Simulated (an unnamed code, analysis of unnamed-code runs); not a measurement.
## Does V_As go to the (101) surface of Li3As?

Question: does neutral V_As prefer the (101) surface of Li3As or the inside, and by how much? The same defect is put at one site in each of several layers from the top towards the middle of one slab. Model: a cell of 48 host atoms with 1 As taken out.

Calculated with the unnamed code; plane-wave PAW DFT, PBE; a slab with vacuum, neutral defects.

## (1) The starting structure

The cell holds 47 atoms: 36 Li and 11 As. Its edges and angles: a = 8.683 Å, b = 8.879 Å, c = 23.000 Å, α = 90.0°, β = 90.0°, γ = 75.8°. It derives from Li3As (space group P6_3/mmc), repeated 2×1×1. Vacuum lies along c. Nearest the centre at fractional (0.585, 0.656, 0.608): Li7 at 2.62 Å, Li31 at 2.62 Å, Li40 at 2.64 Å, Li16 at 2.64 Å, Li36 at 2.66 Å, Li37 at 2.80 Å, Li41 at 2.89 Å, Li17 at 2.89 Å.

Coordinates:

```xyz
47
Lattice="8.6829 0.0000 0.0000 2.1707 8.6099 0.0000 0.0000 0.0000 23.0000" Properties=species:S:1:pos:R:3
Li    2.1662    3.0483    9.3883
Li    2.1660    5.1925    7.4150
Li    4.3431    8.8560    7.6904
Li    4.3365    2.6519    5.5835
Li    4.3374    2.7260    8.0900
Li    4.3387    5.9979    9.0718
Li    4.3361    5.0173   12.6554
Li    4.3372    8.1261   10.3351
Li    4.3376    1.3123   10.8729
Li    2.1664    5.4348   10.6890
Li    2.1657    3.2184   12.1273
Li    2.1655    7.6989   12.2991
Li    2.1634    7.9372   15.5836
Li    4.3354    1.4723   13.6103
Li    2.1643    1.7906   14.9062
Li    4.3358    7.1409   13.9240
Li    4.3318    4.2759   15.2997
Li    2.1639    1.8748   17.4125
As    2.1666    2.7266    6.7945
As    2.1661    7.4927    9.0118
As    4.3366    3.8490   10.4806
As    2.1650    0.6791   12.5130
As    2.1651    5.6454   13.9843
As    4.3349    1.7939   16.2029
Li    6.5076    3.0595    9.3839
Li    6.5113    5.1999    7.4052
Li    8.6755    8.8600    7.6907
Li    8.6793    2.6542    5.5840
Li    8.6784    2.7156    8.0913
Li    8.6785    5.9982    9.0738
Li    8.6777    5.0154   12.6556
Li    8.6776    8.1269   10.3356
Li    8.6767    1.3102   10.8712
Li    6.5082    5.4376   10.6927
Li    6.5063    3.2174   12.1245
Li    6.5060    7.7016   12.3040
Li    6.5085    7.9366   15.5878
Li    8.6768    1.4723   13.6082
Li    6.5060    1.8000   14.9052
Li    8.6772    7.1403   13.9217
Li    8.6799    4.2757   15.2995
Li    6.5061    1.8690   17.4118
As    6.5078    2.7319    6.7921
As    6.5083    7.4922    9.0091
As    8.6785    3.8475   10.4803
As    6.5061    0.6791   12.5143
As    8.6767    1.7936   16.2019
```

The cell's shortest repeat is 8.7 Å.

## (2) The clean slab

The slab is cut stoichiometric, symmetric and without a dipole, at the in-plane lattice of the database's bulk structure, and all its atoms relax. Miller indices refer to pymatgen's conventional standard cell, whose axes can be ordered otherwise than in the space-group symbol.

Contents of slab/input.yaml:

```yaml
crystal:
  lattice:
    - [4.341471, 0.0, 0.0]
    - [2.170736, 8.609921, 0.0]
    - [0.0, 0.0, 23.0]
  atoms:
    - { symbol: Li, position: [0.3151224, 0.3697552, 0.3897046] }
    - { symbol: Li, position: [0.1127959, 0.7744083, 0.3161743] }
    - { symbol: Li, position: [0.5143328, 0.9713344, 0.3409611] }
    - { symbol: Li, position: [0.780224, 0.4395521, 0.316451] }
    - { symbol: Li, position: [0.9135855, 0.1728291, 0.3649178] }
    - { symbol: Li, position: [0.6476943, 0.7046114, 0.3894279] }
    - { symbol: Li, position: [0.7197754, 0.5604491, 0.5367651] }
    - { symbol: Li, position: [0.5174489, 0.9651022, 0.4632349] }
    - { symbol: Li, position: [0.9189858, 0.1620283, 0.4880217] }
    - { symbol: Li, position: [0.184877, 0.630246, 0.4635116] }
    - { symbol: Li, position: [0.3182385, 0.363523, 0.5119783] }
    - { symbol: Li, position: [0.0523473, 0.8953053, 0.5364884] }
    - { symbol: Li, position: [0.1244285, 0.7511431, 0.6838257] }
    - { symbol: Li, position: [0.922102, 0.1557961, 0.6102954] }
    - { symbol: Li, position: [0.3236389, 0.3527222, 0.6350822] }
    - { symbol: Li, position: [0.58953, 0.8209399, 0.6105721] }
    - { symbol: Li, position: [0.7228915, 0.5542169, 0.6590389] }
    - { symbol: Li, position: [0.4570004, 0.0859992, 0.683549] }
    - { symbol: As, position: [0.378687, 0.2426259, 0.2916642] }
    - { symbol: As, position: [0.0492312, 0.9015375, 0.4142147] }
    - { symbol: As, position: [0.7833401, 0.4333199, 0.4387248] }
    - { symbol: As, position: [0.4538843, 0.0922315, 0.5612752] }
    - { symbol: As, position: [0.1879931, 0.6240138, 0.5857853] }
    - { symbol: As, position: [0.8585373, 0.2829254, 0.7083358] }
basis:
  ecutwfc: 420
  xc_grid: 2
hamiltonian:
  xc: pbe
kpoints:
  mp_grid: { grid: [4, 4, 1] }
scf:
  occupations: { method: fermi_dirac, width: 0.01 }
  max_iter: 100
relax:
  f_tol: 0.01
  max_steps: 100
  random_displacement: { amplitude: 0.03, seed: 7650 }
output:
  forces: true
  eigenvalues: true
```

Started as:

```sh
$ dft run input.yaml --threads 4 --pin off --max-ram 18841MiB --backend cpu --events-out ev --progress --plain --runs-dir out
```

Numbers of over 12 decimals in the logs are rounded to 6 here.

What it wrote:

```text
[... repeated set-up lines and file paths are left out, and long positions are rounded to six places ...]
The last accepted step is kept in <dir> (removed where the run ends without a failure and the disk answers)
Engine: dft, aarch64-unknown-linux-gnu
Pseudopotentials: kind: paw
Pseudopotential: Li, paw, valence charge 3, recommended cutoff 420 eV (normal), Li.paw
Pseudopotential: As, paw, valence charge 15, recommended cutoff 420 eV (normal), As.paw
Functional definition: PBE
  parameter kappa = 0.804
  parameter beta = 0.066725
  exchange = pbe_x(kappa = kappa, mu = beta*pi^2/3)
  correlation = pbe_c(beta = beta)
Crystal: 24 atoms, lattice volume = 859.734 Å³
Basis set: ecut = 420 eV, 16779 PW (Γ), exchange–correlation on 60×120×320 points (8 copies of the dense FFT grid, shifted against one another)
Bands: 96, of which v1, the nominal top of the filled ones, is band 72 counted from 1 (71 counted from 0)
Symmetry: 1 space group operations
k-points: 10 of 16 (time reversal used)
Non-local potential: Li, projectors of the file, l = 0: 3, l = 1: 2, l = 2: 1
Non-local potential: As, projectors of the file, l = 0: 2, l = 1: 2, l = 2: 3, l = 3: 1
PAW form: soft (Blöchl's): semilocal exchange-correlation on the pseudo side does not see the compensation charge
PAW one-centre angular grid: Li, 110 points (default); XC on 64 Gauss nodes
PAW one-centre angular grid: As, 590 points (default); XC on 64 Gauss nodes
Initial density: superposition of atomic densities (neutral atoms: chi_scale 0, normalization atom), corrected by the library's trained network
Initial wavefunctions: pseudopotential atomic-orbital guess
Functional: x = pbe(κ = 0.804, μ = 0.219515), c = pbe(β = 0.066725)
SCF iter   1: F=—  HF=-32831.402264 eV  |F-HF|=—  |Δ(HF+E_count)|=         —  Δρ=2.28e-3  dr2=6.55e-1  ethr=1.77e-3  ⟨swp⟩=8.8  Hψ=4467  notcnv=0  defer=104
preconditioner: auto → LDOS  [metal: Δε(μ)=0.005 eV  Ē_g=7.196 eV  σ=0.010 eV  W_gap=0.12  n_scr=134 (ndim 8)  ℏωp=8.8 eV  f_vac=0.479  D(μ)=21.28/eV (n_scr^D=138)  β→1.0]
SCF iter   2: F=—  HF=-32831.347611 eV  |F-HF|=—  |Δ(HF+E_count)|=   5.47e-2  Δρ=1.25e-3  dr2=9.73e-2  ethr=4.55e-4  ⟨swp⟩=2.1  Hψ=1186  notcnv=0  defer=154
SCF iter   3: F=—  HF=-32831.345695 eV  |F-HF|=—  |Δ(HF+E_count)|=   1.92e-3  Δρ=8.44e-4  dr2=5.72e-2  ethr=6.76e-5  ⟨swp⟩=2.4  Hψ=1100  notcnv=0  defer=154
SCF iter   4: F=—  HF=-32831.340050 eV  |F-HF|=—  |Δ(HF+E_count)|=   5.64e-3  Δρ=6.59e-4  dr2=2.40e-2  ethr=3.97e-5  ⟨swp⟩=2.4  Hψ=1077  notcnv=0  defer=154
SCF iter   5: F=—  HF=-32831.338231 eV  |F-HF|=—  |Δ(HF+E_count)|=   1.82e-3  Δρ=4.63e-4  dr2=7.00e-3  ethr=1.67e-5  ⟨swp⟩=2.1  Hψ=1060  notcnv=0  defer=154
[...]
SCF converged after 5 iterations
Free energy (F): -32834.628101 eV
Harris-Foulkes:  -32834.628101 eV  (|F-HF|=7.74e-8)
Internal energy: -32834.628101 eV  (E = F + TS)
E sigma→0 (E₀):  -32834.628101 eV
Fermi energy:    0.753851 eV
--- Per-component energies (eV) ---
  E_band       = -3814.971190
  E_kinetic    = 1015.010781
  E_local      = -69680.393053  (includes V_loc(G=0)·N_el)
  E_nonlocal   = -4619.270190
  E_hartree    = 34519.141302
  E_xc         = -669.067895
  E_vxc        = -725.643491  (∫ρ·V_xc dr)
  E_paw        = -11393.482226  (= ΣΔE_a)
  E_vpaw       = 1157.029318  (= ΣTr[D̂ρ^β])
  E_aug_tail   = 0.000302  (compensation charges beyond the density's cutoff)
  E_ewald      = 17993.432878
  E_smearing   = -0.000000  (= −TS)
  E_closure    = 0.000000  (closes the sum)
  Σ components = -32834.628101   (vs F -32834.628101, Δ=0.00e0)
--- Forces (eV/Å), atoms counted from 1 ---
  atom   1  Li    -0.00000921     0.00015808    -0.00079993
  atom   2  Li    -0.00007843     0.00033144     0.00042646
  atom   3  Li     0.00001349    -0.00047186    -0.00053411
  atom   4  Li    -0.00000465    -0.00064526     0.00059409
  atom   5  Li    -0.00000139     0.00024429    -0.00077405
  atom   6  Li     0.00008573     0.00009340    -0.00009202
  atom   7  Li     0.00002200    -0.00013415     0.00005720
  atom   8  Li     0.00003210    -0.00009717     0.00015090
[...]
atom  21  As    -0.00001875    -0.00008904     0.00193633
  atom  22  As    -0.00000289    -0.00010081    -0.00179619
  atom  23  As     0.00000414    -0.00050533     0.00067129
  atom  24  As    -0.00000602     0.00120686    -0.00062960
  max |Σ_I F_I| component: 4.01e-5 eV/Å
--- Band table (eV; the first three rows and the last of 10) ---
  k-point 0: bands = ["-46.3322", "-46.3303", "-46.0117", "-46.0089", [... 88 left out ...] "5.0242", "5.1443", "5.1513", "5.2256"]
  k-point 1: bands = ["-46.3322", "-46.3303", "-46.0117", "-46.0089", [... 88 left out ...] "4.8001", "4.9745", "5.0611", "5.1185"]
  [... further k-points left out ...]
--- Relaxed structure (21 steps of the walk, 21 accepted, 0 SCFs on fresh bases) ---
  F+E_penalty+E_count = -32834.62810136 eV   max|allowed force component| = 1.936e-3 eV/Å
  atoms:
    - { symbol: Li, position: [0.321101, 0.355487, 0.407889] }
    - { symbol: Li, position: [0.196546, 0.604613, 0.321695] }
    - { symbol: Li, position: [0.484167, 1.029338, 0.334271] }
    - { symbol: Li, position: [0.844102, 0.309486, 0.242618] }
    - { symbol: Li, position: [0.840502, 0.316685, 0.351665] }
    - { symbol: Li, position: [0.650529, 0.696615, 0.394204] }
    - { symbol: Li, position: [0.707751, 0.582180, 0.550413] }
    - { symbol: Li, position: [0.526943, 0.943788, 0.449291] }
[...]
- { symbol: Li, position: [0.394334, 0.209021, 0.648094] }
    - { symbol: Li, position: [0.584203, 0.829276, 0.605568] }
    - { symbol: Li, position: [0.750705, 0.496280, 0.665444] }
    - { symbol: Li, position: [0.390861, 0.215966, 0.757152] }
    - { symbol: As, position: [0.339936, 0.317817, 0.295212] }
    - { symbol: As, position: [0.063614, 0.870444, 0.391511] }
    - { symbol: As, position: [0.775252, 0.447185, 0.455633] }
    - { symbol: As, position: [0.459529, 0.078629, 0.544089] }
    - { symbol: As, position: [0.171193, 0.655298, 0.608259] }
    - { symbol: As, position: [0.895006, 0.207677, 0.704559] }
```

Elapsed: 6.8 min, on 4 threads of Arm Neoverse V2, shared host; peak memory 2.1 GiB.

The steps of the relaxation:

```
step  energy less that of the first step (eV)  largest force component (eV/Å)
   1                                   0.0000                          0.8051
   2                                  -0.6079                          0.2740
   3                                  -0.8805                          0.2724
   4                                  -1.0977                          0.2408
   5                                  -1.2991                          0.2942
   6                                  -1.5376                          0.3403
   7                                  -1.8309                          0.3673
   8                                  -2.1426                          0.3928
   9                                  -2.4878                          0.4081
  10                                  -2.8359                          0.3827
  11                                  -3.0864                          0.2109
  12                                  -3.1974                          0.1573
  13                                  -3.2557                          0.0452
  14                                  -3.2714                          0.0527
  15                                  -3.2819                          0.0786
  16                                  -3.2840                          0.0705
  17                                  -3.2851                          0.0532
  18                                  -3.2872                          0.0277
  19                                  -3.2886                          0.0029
  20                                  -3.2886                          0.0029
  21                                  -3.2887                          0.0019
```

The atoms that moved most (Å, from the sites as typed, ahead of the random displacement, the mean shift of all atoms taken out):

```csv
atom,dx,dy,dz,length
Li4,0.000,-1.120,-1.695,2.032
Li18,0.000,1.119,1.696,2.031
Li2,0.000,-1.462,0.130,1.468
Li13,0.000,1.460,-0.127,1.466
Li5,0.000,1.238,-0.302,1.274
Li15,0.000,-1.238,0.302,1.274
As24,0.000,-0.648,-0.084,0.654
As19,0.000,0.647,0.084,0.652
```

Final coordinates:

```xyz
24
Lattice="4.3415 0.0000 0.0000 2.1707 8.6099 0.0000 0.0000 0.0000 23.0000" Properties=species:S:1:pos:R:3
Li    2.1657    3.0607    9.3814
Li    2.1658    5.2057    7.3990
Li    4.3364    8.8625    7.6882
Li    4.3365    2.6646    5.5802
Li    4.3365    2.7266    8.0883
Li    4.3364    5.9978    9.0667
Li    4.3364    5.0125   12.6595
Li    4.3364    8.1259   10.3337
Li    4.3365    1.3122   10.8738
Li    2.1657    5.4379   10.6857
Li    2.1657    3.2160   12.1227
Li    2.1657    7.6972   12.3058
Li    2.1657    7.9277   15.5981
Li    4.3365    1.4619   13.6145
Li    2.1657    1.7997   14.9062
Li    4.3364    7.1400   13.9281
Li    4.3365    4.2729   15.3052
Li    2.1657    1.8594   17.4145
As    2.1657    2.7364    6.7899
As    2.1657    7.4945    9.0048
As    4.3365    3.8502   10.4796
As    2.1657    0.6770   12.5140
As    2.1657    5.6421   13.9899
As    4.3365    1.7881   16.2049
```

With the common shift taken out, atoms move by up to 2.03 Å from the bulk-cut sites, and by up to 1.70 Å along the normal.

On a dense mesh the slab's energy differs by 2 meV an atom, so the sampling is kept; the layers are compared at one sampling, where most of this error should cancel, which was not tested.

## (3) Does the supercell reconstruct?

The clean supercell is relaxed from displaced atoms, since a reconstruction that only the larger cell allows would otherwise be counted to the defect.

Contents of pristine.relax/input.yaml:

```yaml
crystal:
  lattice:
    - [8.682942, 0.0, 0.0]
    - [2.170736, 8.609921, 0.0]
    - [0.0, 0.0, 23.0]
  atoms:
    - { symbol: Li, position: [0.16055067, 0.35548739, 0.40788892] }
    - { symbol: Li, position: [0.09827301, 0.60461307, 0.32169538] }
    - { symbol: Li, position: [0.24208344, 1.02933758, 0.33427086] }
    - { symbol: Li, position: [0.42205104, 0.3094858, 0.24261792] }
[... 38 atom lines left out ...]
    - { symbol: As, position: [0.66996817, 0.31781671, 0.29521248] }
    - { symbol: As, position: [0.53180718, 0.87044421, 0.39151141] }
    - { symbol: As, position: [0.88762606, 0.44718454, 0.45563299] }
    - { symbol: As, position: [0.72976444, 0.07862918, 0.54408883] }
    - { symbol: As, position: [0.58559631, 0.65529843, 0.60825854] }
    - { symbol: As, position: [0.94750276, 0.2076772, 0.70455919] }
basis:
  ecutwfc: 420
  xc_grid: 2
hamiltonian:
  xc: pbe
kpoints:
  mp_grid: { grid: [2, 4, 1] }
scf:
  occupations: { method: fermi_dirac, width: 0.01 }
  max_iter: 80
output:
  forces: true
relax:
  f_tol: 0.015
  max_steps: 80
  random_displacement: { amplitude: 0.05, seed: 7659 }
```

What it wrote:

```text
[...]
Crystal: 48 atoms, lattice volume = 1719.467 Å³
Basis set: ecut = 420 eV, 33591 PW (Γ), exchange–correlation on 120×120×320 points (8 copies of the dense FFT grid, shifted against one another)
Bands: 192, of which v1, the nominal top of the filled ones, is band 144 counted from 1 (143 counted from 0)
Symmetry: 1 space group operations
k-points: 6 of 8 (time reversal used)
[...]
SCF iter   1: F=—  HF=-65669.073448 eV  |F-HF|=—  |Δ(HF+E_count)|=         —  Δρ=9.48e-4  dr2=5.19e-2  ethr=1.77e-3  ⟨swp⟩=7.0  Hψ=4791  notcnv=0  defer=125
[...]
SCF iter   7: F=-65669.083400 eV  HF=-65669.083401 eV  |F-HF|=4.63e-7  |Δ(HF+E_count)|=   8.50e-6  Δρ=5.20e-6  dr2=3.04e-6  ethr=1.95e-9  ⟨swp⟩=4.0  Hψ=2895  notcnv=0
SCF 1 converged in 7 iterations: F = -65669.083400 eV  dr2 = 3.04e-6
[...]
- { symbol: Li, position: [0.353062, 0.583270, 0.550234] }
    - { symbol: Li, position: [0.262921, 0.944336, 0.449353] }
[...]
- { symbol: As, position: [0.169716, 0.317219, 0.295411] }
    - { symbol: As, position: [0.031272, 0.870776, 0.391818] }
    - { symbol: As, position: [0.387042, 0.447576, 0.455676] }
    - { symbol: As, position: [0.228991, 0.079406, 0.544043] }
    - { symbol: As, position: [0.084798, 0.656218, 0.608014] }
    - { symbol: As, position: [0.446525, 0.208889, 0.704471] }
[...]
- { symbol: Li, position: [0.696389, 0.209599, 0.648049] }
    - { symbol: Li, position: [0.791381, 0.829842, 0.605291] }
    - { symbol: Li, position: [0.874870, 0.497139, 0.665194] }
    - { symbol: Li, position: [0.694393, 0.217606, 0.757033] }
    - { symbol: As, position: [0.669539, 0.317830, 0.295309] }
    - { symbol: As, position: [0.531369, 0.870717, 0.391701] }
    - { symbol: As, position: [0.887137, 0.447403, 0.455664] }
    - { symbol: As, position: [0.728948, 0.079411, 0.544098] }
    - { symbol: As, position: [0.584808, 0.656231, 0.608002] }
    - { symbol: As, position: [0.946572, 0.208852, 0.704428] }
[key lines of the parts left out:]
SCF converged after 8 iterations
Free energy (F): -65669.255988 eV
Fermi energy:    0.754317 eV
```

It took 2 min on 4 threads; peak memory 4.9 GiB; 7.6 min of CPU time.

Atoms end at most 0.02 Å from the small cell's positions, so the small cell's structure is at least a local minimum.

(Continued in part 2 of 2.)

[Logs are printed without paths, hosts, clocks, repeated set-up lines and the standing remarks that a program may print on its own settings, such as how far it seeks lower states.]

[Hosts, paths, dates, database ids (printed as entryN), source tags and the programs' standing remarks are cut or masked in the printed files.]

[Maps of the electrostatic potential energy from the unnamed code leave out the sawtooth potential of an applied field or a dipole correction, so their vacuum need not be flat.]
